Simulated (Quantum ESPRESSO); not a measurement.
# Monolayer Al2ZnS4: surface electronic structure, part 3 of 9

Wanted: the bands by layer, the work function or ionisation potential, and valence spectra of monolayer Al2ZnS4.

Quantum ESPRESSO 7.5; DFT, PBEsol, plane waves, ultrasoft GBRV pseudopotentials, scalar-relativistic (the session's first sound run).

So far. Step 2 (The crystal that the slab is cut from): The run ends at a pressure of -2.56 GPa, with forces up to 0.11 eV/Å.

### Step 4. Self-consistent run

The self-consistent run comes first.

File scf.in:

```
&control
  calculation = 'scf'
  prefix = 'pes'
  outdir = './tmp'
  pseudo_dir = './pp'
  tprnfor = .true.
  tefield = .true.
  dipfield = .true.
/
&system
  ibrav = 0
  nat = 7
  ntyp = 3
  ecutwfc = 40.0
  ecutrho = 200.0
  occupations = 'smearing'
  nbnd = 34
  smearing = 'fd'
  degauss = 0.00367
  edir = 3
  emaxpos = 0.98
  eopreg = 0.04
  eamp = 0.0
/
&electrons
  conv_thr = 7e-09
  mixing_beta = 0.3
  electron_maxstep = 120
  mixing_mode = 'local-TF'
/
ATOMIC_SPECIES
S 32.0600 s_pbesol_v1.4.uspp.F.UPF
Zn 65.3800 zn_pbesol_v1.uspp.F.UPF
Al 26.9815 al_pbesol_v1.uspp.F.UPF
CELL_PARAMETERS angstrom
 3.688018000 0.000000000 0.000000000
 -1.844009000 3.193915790 0.000000000
 0.000000000 0.000000000 24.011671010
ATOMIC_POSITIONS crystal
S 0.666667140 0.333333750 0.681649660
Zn 0.333333880 0.666667160 0.656093360
S 0.333333180 0.666666530 0.548519470
Al 0.666666490 0.333333170 0.503625050
S -0.000000220 -0.000000190 0.445159240
Al -0.000000230 -0.000000210 0.353839360
S 0.666666430 0.333333120 0.315453810
K_POINTS automatic
12 12 1 0 0 0
```

Started as:

```
$ OMP_NUM_THREADS=1 mpirun -n 8 pw.x -nk 8 -in scf.in > scf.out
```

Log:

```text
[banner, memory and clock lines left out]
Program PWSCF v.7.5 starts

          URL

     Presently no symmetry can be used with electric field

     G-vector sticks info

     bravais-lattice index     =            0
     lattice parameter (alat)  =       6.9693  a.u.
     unit-cell volume          =    1908.6904 (a.u.)^3
     number of atoms/cell      =            7
     number of atomic types    =            3
     number of electrons       =        50.00
     number of Kohn-Sham states=           34
     kinetic-energy cutoff     =      40.0000  Ry
     charge density cutoff     =     200.0000  Ry
     scf convergence threshold =      7.0E-09
     mixing beta               =       0.3000
     number of iterations used =            8  local-TF  mixing
     Exchange-correlation= SLA  PW   PSX  PSC
                           (   1   4  10   8   0   0   0)

     celldm(1)=   6.969344  celldm(2)=   0.000000  celldm(3)=   0.000000
     celldm(4)=   0.000000  celldm(5)=   0.000000  celldm(6)=   0.000000

     crystal axes: (cart. coord. in units of alat)
               a(1) = (   1.000000   0.000000   0.000000 )
               a(2) = (  -0.500000   0.866025   0.000000 )
               a(3) = (   0.000000   0.000000   6.510725 )

     reciprocal axes: (cart. coord. in units 2 pi/alat)
               b(1) = (  1.000000  0.577351 -0.000000 )
               b(2) = (  0.000000  1.154701  0.000000 )
               b(3) = (  0.000000 -0.000000  0.153593 )

     PseudoPot. # 1 for S  read from file:
     ./pp/s_pbesol_v1.4.uspp.F.UPF
     Pseudo is Ultrasoft + core correction, Zval =  6.0
     Generated by new atomic code, or converted to UPF format
     Using radial grid of  907 points,  6 beta functions with:
                l(1) =   0
                l(2) =   0
                l(3) =   1
                l(4) =   1
                l(5) =   2
                l(6) =   2
     Q(r) pseudized with  8 coefficients,  rinner =    1.300   1.300   1.300
                                                       1.300   1.300

     PseudoPot. # 2 for Zn read from file:
     ./pp/zn_pbesol_v1.uspp.F.UPF
     Pseudo is Ultrasoft, Zval = 20.0
     Generated by new atomic code, or converted to UPF format
     Using radial grid of  943 points,  6 beta functions with:
                l(1) =   0
                l(2) =   0
                l(3) =   1
                l(4) =   1
                l(5) =   2
                l(6) =   2
     Q(r) pseudized with  8 coefficients,  rinner =    1.100   1.100   1.100
                                                       1.100   1.100

     PseudoPot. # 3 for Al read from file:
     ./pp/al_pbesol_v1.uspp.F.UPF
     Pseudo is Ultrasoft + core correction, Zval =  3.0
     Generated by new atomic code, or converted to UPF format
     Using radial grid of  893 points,  3 beta functions with:
                l(1) =   0
                l(2) =   1
                l(3) =   2
     Q(r) pseudized with  8 coefficients,  rinner =    0.900   0.900   0.900
                                                       0.900   0.900

     atomic species   valence    mass     pseudopotential
     S                 6.00    32.06000     S ( 1.00)
     Zn               20.00    65.38000     Zn( 1.00)
     Al                3.00    26.98150     Al( 1.00)

     No symmetry found

   Cartesian axes

     site n.     atom                  positions (alat units)
         1        S      tau(   1) = (   0.5000003   0.2886754   4.4380335  )
         2        Zn     tau(   2) = (   0.0000003   0.5773504   4.2716434  )
         3        S      tau(   3) = (  -0.0000001   0.5773499   3.5712594  )
         4        Al     tau(   4) = (   0.4999999   0.2886749   3.2789642  )
         5        S      tau(   5) = (  -0.0000001  -0.0000002   2.8983094  )
         6        Al     tau(   6) = (  -0.0000001  -0.0000002   2.3037508  )
         7        S      tau(   7) = (   0.4999999   0.2886748   2.0538330  )

     number of k points=    74  Fermi-Dirac smearing, width (Ry)=  0.0037
                       cart. coord. in units 2pi/alat
        k(    1) = (   0.0000000   0.0000000   0.0000000), wk =   0.0138889
        k(    2) = (   0.0000000   0.0962251   0.0000000), wk =   0.0277778
        k(    3) = (   0.0000000   0.1924502   0.0000000), wk =   0.0277778
        k(    4) = (   0.0000000   0.2886753   0.0000000), wk =   0.0277778
        k(    5) = (   0.0000000   0.3849004   0.0000000), wk =   0.0277778
        k(    6) = (   0.0000000   0.4811254   0.0000000), wk =   0.0277778
        k(    7) = (   0.0000000  -0.5773505   0.0000000), wk =   0.0138889
        k(    8) = (   0.0833333   0.0481125   0.0000000), wk =   0.0277778
        k(    9) = (   0.0833333   0.1443376   0.0000000), wk =   0.0277778
        k(   10) = (   0.0833333   0.2405627   0.0000000), wk =   0.0277778
        k(   11) = (   0.0833333   0.3367878   0.0000000), wk =   0.0277778
        k(   12) = (   0.0833333   0.4330129   0.0000000), wk =   0.0277778
        k(   13) = (   0.0833333   0.5292380   0.0000000), wk =   0.0277778
        k(   14) = (   0.0833333  -0.5292380   0.0000000), wk =   0.0277778
        k(   15) = (   0.0833333  -0.4330129   0.0000000), wk =   0.0277778
        k(   16) = (   0.0833333  -0.3367878   0.0000000), wk =   0.0277778
[...]
k(   67) = (   0.4166667   0.1443376   0.0000000), wk =   0.0277778
        k(   68) = (  -0.5000000  -0.2886753   0.0000000), wk =   0.0138889
        k(   69) = (  -0.5000000  -0.1924502   0.0000000), wk =   0.0277778
        k(   70) = (  -0.5000000  -0.0962251   0.0000000), wk =   0.0277778
        k(   71) = (  -0.5000000   0.0000000   0.0000000), wk =   0.0277778
        k(   72) = (  -0.5000000   0.0962251   0.0000000), wk =   0.0277778
        k(   73) = (  -0.5000000   0.1924502   0.0000000), wk =   0.0277778
        k(   74) = (  -0.5000000  -0.8660258   0.0000000), wk =   0.0138889

     Dense  grid:    91297 G-vectors     FFT dimensions: (  32,  32, 216)

     Smooth grid:    65061 G-vectors     FFT dimensions: (  30,  30, 192)

     Initial potential from superposition of free atoms

     starting charge      49.9950, renormalised to      50.0000

     negative rho (up, down):  4.208E-04 0.000E+00

     Adding external electric field

     Computed dipole along edir(3) :
        Dipole               -0.0262 Ry au,         -0.0667 Debye
        Dipole field         -0.0002 Ry au,

        Potential amp.        0.0151 Ry
        Total length         43.5605 bohr

     Starting wfcs are   37 randomized atomic wfcs

[...]
4.9035   4.9782

          k = 0.0000 0.1925 0.0000 (  8062 PWs)   bands (ev):

  -123.8196 -78.1648 -78.1348 -78.1348 -14.9438 -14.2636 -12.8014 -11.5208
    -6.7178  -5.7076  -5.6403  -5.2579  -5.1479  -5.0978  -4.7624  -4.4557
    -3.8624  -3.5991  -2.7640  -2.6882  -2.4523  -1.6551  -0.4130  -0.1927
     0.5922   1.8315   2.7036   3.2790   3.7834   4.1440   4.1943   4.6073
     5.1913   5.4215

          k = 0.0000 0.2887 0.0000 (  8126 PWs)   bands (ev):

  -123.8196 -78.1648 -78.1349 -78.1348 -14.6894 -14.0072 -12.6861 -11.3184
    -6.7884  -5.6820  -5.6106  -5.5699  -5.2626  -5.1835  -5.0952  -4.8740
    -4.1189  -4.0658  -3.1092  -2.9875  -2.6775  -1.7117  -1.3743  -0.1209
     0.1999   1.4603   2.5307   3.2500   4.0641   4.6287   4.6743   5.1610
     5.2972   5.7309

          k = 0.0000 0.3849 0.0000 (  8150 PWs)   bands (ev):

[...]
5.6080   5.9575

          k = 0.0000 0.4811 0.0000 (  8176 PWs)   bands (ev):

[...]
5.6942   6.3024

          k = 0.0000-0.5774 0.0000 (  8180 PWs)   bands (ev):

[...]
5.6206   6.4355

          k = 0.0833 0.0481 0.0000 (  8062 PWs)   bands (ev):

[...]
4.9041   4.9782

          k = 0.0833 0.1443 0.0000 (  8103 PWs)   bands (ev):

[...]
5.2124   5.3636

          k = 0.0833 0.2406 0.0000 (  8126 PWs)   bands (ev):

[...]
5.2660   5.6763

          k = 0.0833 0.3368 0.0000 (  8145 PWs)   bands (ev):

[...]
5.4589   5.9844

          k = 0.0833 0.4330 0.0000 (  8174 PWs)   bands (ev):

[...]
5.8857   6.0774

          k = 0.0833 0.5292 0.0000 (  8164 PWs)   bands (ev):

[...]
5.7765   6.6173

          k = 0.0833-0.5292 0.0000 (  8164 PWs)   bands (ev):

[...]
k = 0.0833-0.4330 0.0000 (  8174 PWs)   bands (ev):

[...]
k = 0.0833-0.3368 0.0000 (  8145 PWs)   bands (ev):

[...]
k = 0.0833-0.2406 0.0000 (  8126 PWs)   bands (ev):

[...]
k = 0.0833-0.1443 0.0000 (  8103 PWs)   bands (ev):

[...]
k = 0.0833-0.0481 0.0000 (  8062 PWs)   bands (ev):

[...]
k = 0.1667 0.0962 0.0000 (  8062 PWs)   bands (ev):

[...]
k = 0.1667 0.1925 0.0000 (  8126 PWs)   bands (ev):

[...]
k = 0.1667 0.2887 0.0000 (  8163 PWs)   bands (ev):

[...]
k = 0.1667 0.3849 0.0000 (  8185 PWs)   bands (ev):

[...]
k = 0.1667-0.4811 0.0000 (  8183 PWs)   bands (ev):

[...]
k = 0.1667-0.3849 0.0000 (  8185 PWs)   bands (ev):

[...]
k = 0.1667-0.2887 0.0000 (  8163 PWs)   bands (ev):

[...]
k = 0.1667-0.1925 0.0000 (  8126 PWs)   bands (ev):

[...]
k = 0.1667-0.0962 0.0000 (  8062 PWs)   bands (ev):

[...]
k = 0.1667-0.0000 0.0000 (  8103 PWs)   bands (ev):

[...]
k = 0.2500-0.4330 0.0000 (  8207 PWs)   bands (ev):

[...]
k = 0.2500-0.3368 0.0000 (  8185 PWs)   bands (ev):

[...]
k = 0.2500-0.2406 0.0000 (  8145 PWs)   bands (ev):

[...]
k = 0.2500-0.1443 0.0000 (  8126 PWs)   bands (ev):

[...]
k = 0.2500-0.0481 0.0000 (  8126 PWs)   bands (ev):

[...]
k = 0.3333-0.3849 0.0000 (  8183 PWs)   bands (ev):

[...]
k = 0.3333-0.2887 0.0000 (  8174 PWs)   bands (ev):

[...]
k = 0.3333-0.1925 0.0000 (  8150 PWs)   bands (ev):

[...]
k = 0.3333-0.0962 0.0000 (  8145 PWs)   bands (ev):

[...]
k = 0.4167 0.2406 0.0000 (  8176 PWs)   bands (ev):

[...]
k = 0.4167 0.3368 0.0000 (  8164 PWs)   bands (ev):

[...]
k = 0.4167 0.4330 0.0000 (  8175 PWs)   bands (ev):

[...]
k = 0.4167 0.5292 0.0000 (  8177 PWs)   bands (ev):

[...]
k = 0.4167 0.6255 0.0000 (  8177 PWs)   bands (ev):

[...]
k = 0.4167 0.7217 0.0000 (  8175 PWs)   bands (ev):

[...]
k = 0.4167-0.3368 0.0000 (  8164 PWs)   bands (ev):

[...]
k = 0.4167-0.2406 0.0000 (  8176 PWs)   bands (ev):

[...]
k = 0.4167-0.1443 0.0000 (  8174 PWs)   bands (ev):

[...]
k = 0.4167-0.0481 0.0000 (  8185 PWs)   bands (ev):

[...]
k = 0.4167 0.0481 0.0000 (  8185 PWs)   bands (ev):

[...]
k = 0.4167 0.1443 0.0000 (  8174 PWs)   bands (ev):

[...]
5.8857   6.0774

          k =-0.5000-0.2887 0.0000 (  8180 PWs)   bands (ev):

[...]
5.6206   6.4354

          k =-0.5000-0.1925 0.0000 (  8164 PWs)   bands (ev):

[...]
5.7765   6.6186

          k =-0.5000-0.0962 0.0000 (  8183 PWs)   bands (ev):

[...]
6.0972   6.3606

          k =-0.5000 0.0000 0.0000 (  8207 PWs)   bands (ev):

[...]
5.8379   6.0301

          k =-0.5000 0.0962 0.0000 (  8183 PWs)   bands (ev):

[...]
6.0972   6.3606

          k =-0.5000 0.1925 0.0000 (  8164 PWs)   bands (ev):

  -123.8196 -78.1648 -78.1350 -78.1348 -14.0440 -13.3413 -12.5328 -10.8610
    -7.7733  -6.7025  -5.8390  -5.4893  -5.4373  -5.1644  -5.0816  -4.8913
    -4.7743  -4.2071  -4.0846  -3.7271  -3.3938  -2.1938  -1.9445  -0.7435
     0.1123   0.9250   2.0459   2.5132   4.2234   4.3809   4.9972   5.4220
     5.7765   6.6173

          k =-0.5000-0.8660 0.0000 (  8180 PWs)   bands (ev):

  -123.8196 -78.1648 -78.1350 -78.1348 -14.0386 -13.3319 -12.5451 -10.8585
    -7.8653  -6.7744  -5.8735  -5.5032  -5.4341  -5.1419  -5.0656  -4.8610
    -4.5522  -4.2531  -3.9261  -3.6281  -3.5665  -2.0641  -1.9262  -0.4917
     0.0812   0.5577   1.7371   2.3012   4.0793   4.7088   4.7970   5.1787
     5.6206   6.4354

     the Fermi energy is     0.7602 ev

!    total energy              =    -571.06373465 Ry
     estimated scf accuracy    <          4.7E-09 Ry
     smearing contrib. (-TS)   =      -0.00048294 Ry
     internal energy E=F+TS    =    -571.06325172 Ry

     The total energy is F=E-TS. E is the sum of the following terms:
     one-electron contribution =   -2329.35604836 Ry
     hartree contribution      =    1171.26046163 Ry
     xc contribution           =     -83.76418599 Ry
     ewald contribution        =     670.79544428 Ry
     electric field correction =       0.00107673 Ry

     convergence has been achieved in  21 iterations

     negative rho (up, down):  4.159E-04 0.000E+00

     Forces acting on atoms (cartesian axes, Ry/au):

     atom    1 type  1   force =    -0.00000032    0.00000044    0.00231656
     atom    2 type  2   force =     0.00000184   -0.00000065    0.00197546
     atom    3 type  1   force =    -0.00000031    0.00000001    0.00104995
     atom    4 type  3   force =    -0.00000032    0.00000010   -0.00039318
     atom    5 type  1   force =    -0.00000034    0.00000012   -0.00042055
     atom    6 type  3   force =    -0.00000032    0.00000011   -0.00197360
     atom    7 type  1   force =    -0.00000023   -0.00000014   -0.00255463

     Total force =     0.004596     Total SCF correction =     0.000168

     XML data file, charge density, pseudopotentials, collected wavefunctions

                                        0.00s GPU  (    1071 calls)
[key lines of the parts left out:]
Dipole field         -0.0027 Ry au,
```

It took 3.5 min on 8 MPI ranks of Arm Neoverse N1, shared host; 28 min of CPU time.

Numbers from this step:

| Item | Value |
| --- | --- |
| free energy | -7769.7179 eV |
| Fermi energy | 0.7602 eV |

### Step 5. Planar potential and vacuum level

pp.x writes the bare plus Hartree potential and average.x takes its planar mean, whose flat part in the vacuum is the vacuum level.

File pp.in:

```
&inputpp
  prefix = 'pes'
  outdir = './tmp'
  filplot = 'v.dat'
  plot_num = 11
/
```

File average.in:

```
1
v.dat
1.0
400
3
3.779
```

Started as:

```
$ OMP_NUM_THREADS=1 pp.x -in pp.in > pp.out
$ OMP_NUM_THREADS=1 average.x < average.in > average.out
```

Log:

```text
[banner, memory and clock lines left out]
Program POST-PROC v.7.5 starts

          URL

     ./tmp/pes.save/

     IMPORTANT: XC functional enforced from input :
     Exchange-correlation= PBESOL
                           (   1   4  10   8   0   0   0)
     Any further DFT definition will be discarded
     Please, verify this is what you really want

     G-vector sticks info

     negative rho (up, down):  4.159E-04 0.000E+00

     Adding external electric field

     Computed dipole along edir(3) :
        Dipole               -0.4044 Ry au,         -1.0279 Debye
        Dipole field         -0.0027 Ry au,

        Potential amp.        0.2320 Ry
        Total length         43.5605 bohr

     Calling punch_plot, plot_num =  11

     Adding external electric field

     Computed dipole along edir(3) :
        Dipole               -0.4044 Ry au,         -1.0279 Debye
        Dipole field         -0.0027 Ry au,

        Potential amp.        0.2320 Ry
        Total length         43.5605 bohr

     Writing data to file  v.dat
     Message from routine chdens:
     namelist plot not found or invalid, exiting
```

Elapsed: 3.4 s, on 1 MPI rank.

Numbers from this step:

```
work function, upper face : 6.727 eV
work function, lower face : 3.439 eV
```

From the Fermi level. Table of planar mean, electrostatic potential by z:

z (Å), planar mean, electrostatic potential (eV) and a bar from the least value:
```
      0.0        5.1 ###########################
      0.5        3.5 #########################
      1.0        3.4 #########################
      1.5        3.4 #########################
      2.0        3.4 #########################
      2.5        3.4 #########################
      3.0        3.4 #########################
      3.5        3.4 #########################
      4.0        3.4 #########################
      4.5        3.4 #########################
      5.0        3.4 #########################
      5.5        3.4 #########################
      6.0        3.1 ########################
      6.5        1.9 #######################
      7.0       -3.4 ###############
      7.5      -12.9 
      8.0      -12.8 
      8.5      -10.2 ####
      9.0       -5.0 ############
      9.5        0.1 ####################
     10.0       -0.9 ##################
     10.5       -9.0 ######
     11.0       -8.5 #######
     11.5       -5.2 ############
     12.0       -8.4 #######
     12.5       -8.4 #######
     13.0      -11.2 ###
     13.5       -6.7 #########
     14.0        1.8 #######################
     14.5        3.7 #########################
     15.0        1.5 ######################
     15.5       -5.4 ###########
     16.0      -12.5 #
     16.5      -10.2 ####
     17.0        0.7 #####################
     17.5        5.4 ############################
     18.0        6.5 ##############################
     18.5        6.7 ##############################
     19.0        6.7 ##############################
     19.5        6.7 ##############################
     20.0        6.7 ##############################
     20.5        6.7 ##############################
     21.0        6.7 ##############################
     21.5        6.7 ##############################
     22.0        6.7 ##############################
     22.5        6.7 ##############################
     23.0        6.7 ##############################
     23.5        6.7 ##############################
```

[end of part 3 of 9]

[Logs are printed without paths, hosts, clocks, repeated set-up lines and the standing remarks that a program may print on its own settings, such as how far it seeks lower states.]

[Hosts, paths, dates, database ids (printed as entryN), source tags and the programs' standing remarks are cut or masked in the printed files.]

[Maps of the electrostatic potential energy from the unnamed code leave out the sawtooth potential of an applied field or a dipole correction, so their vacuum need not be flat; work functions include it.]
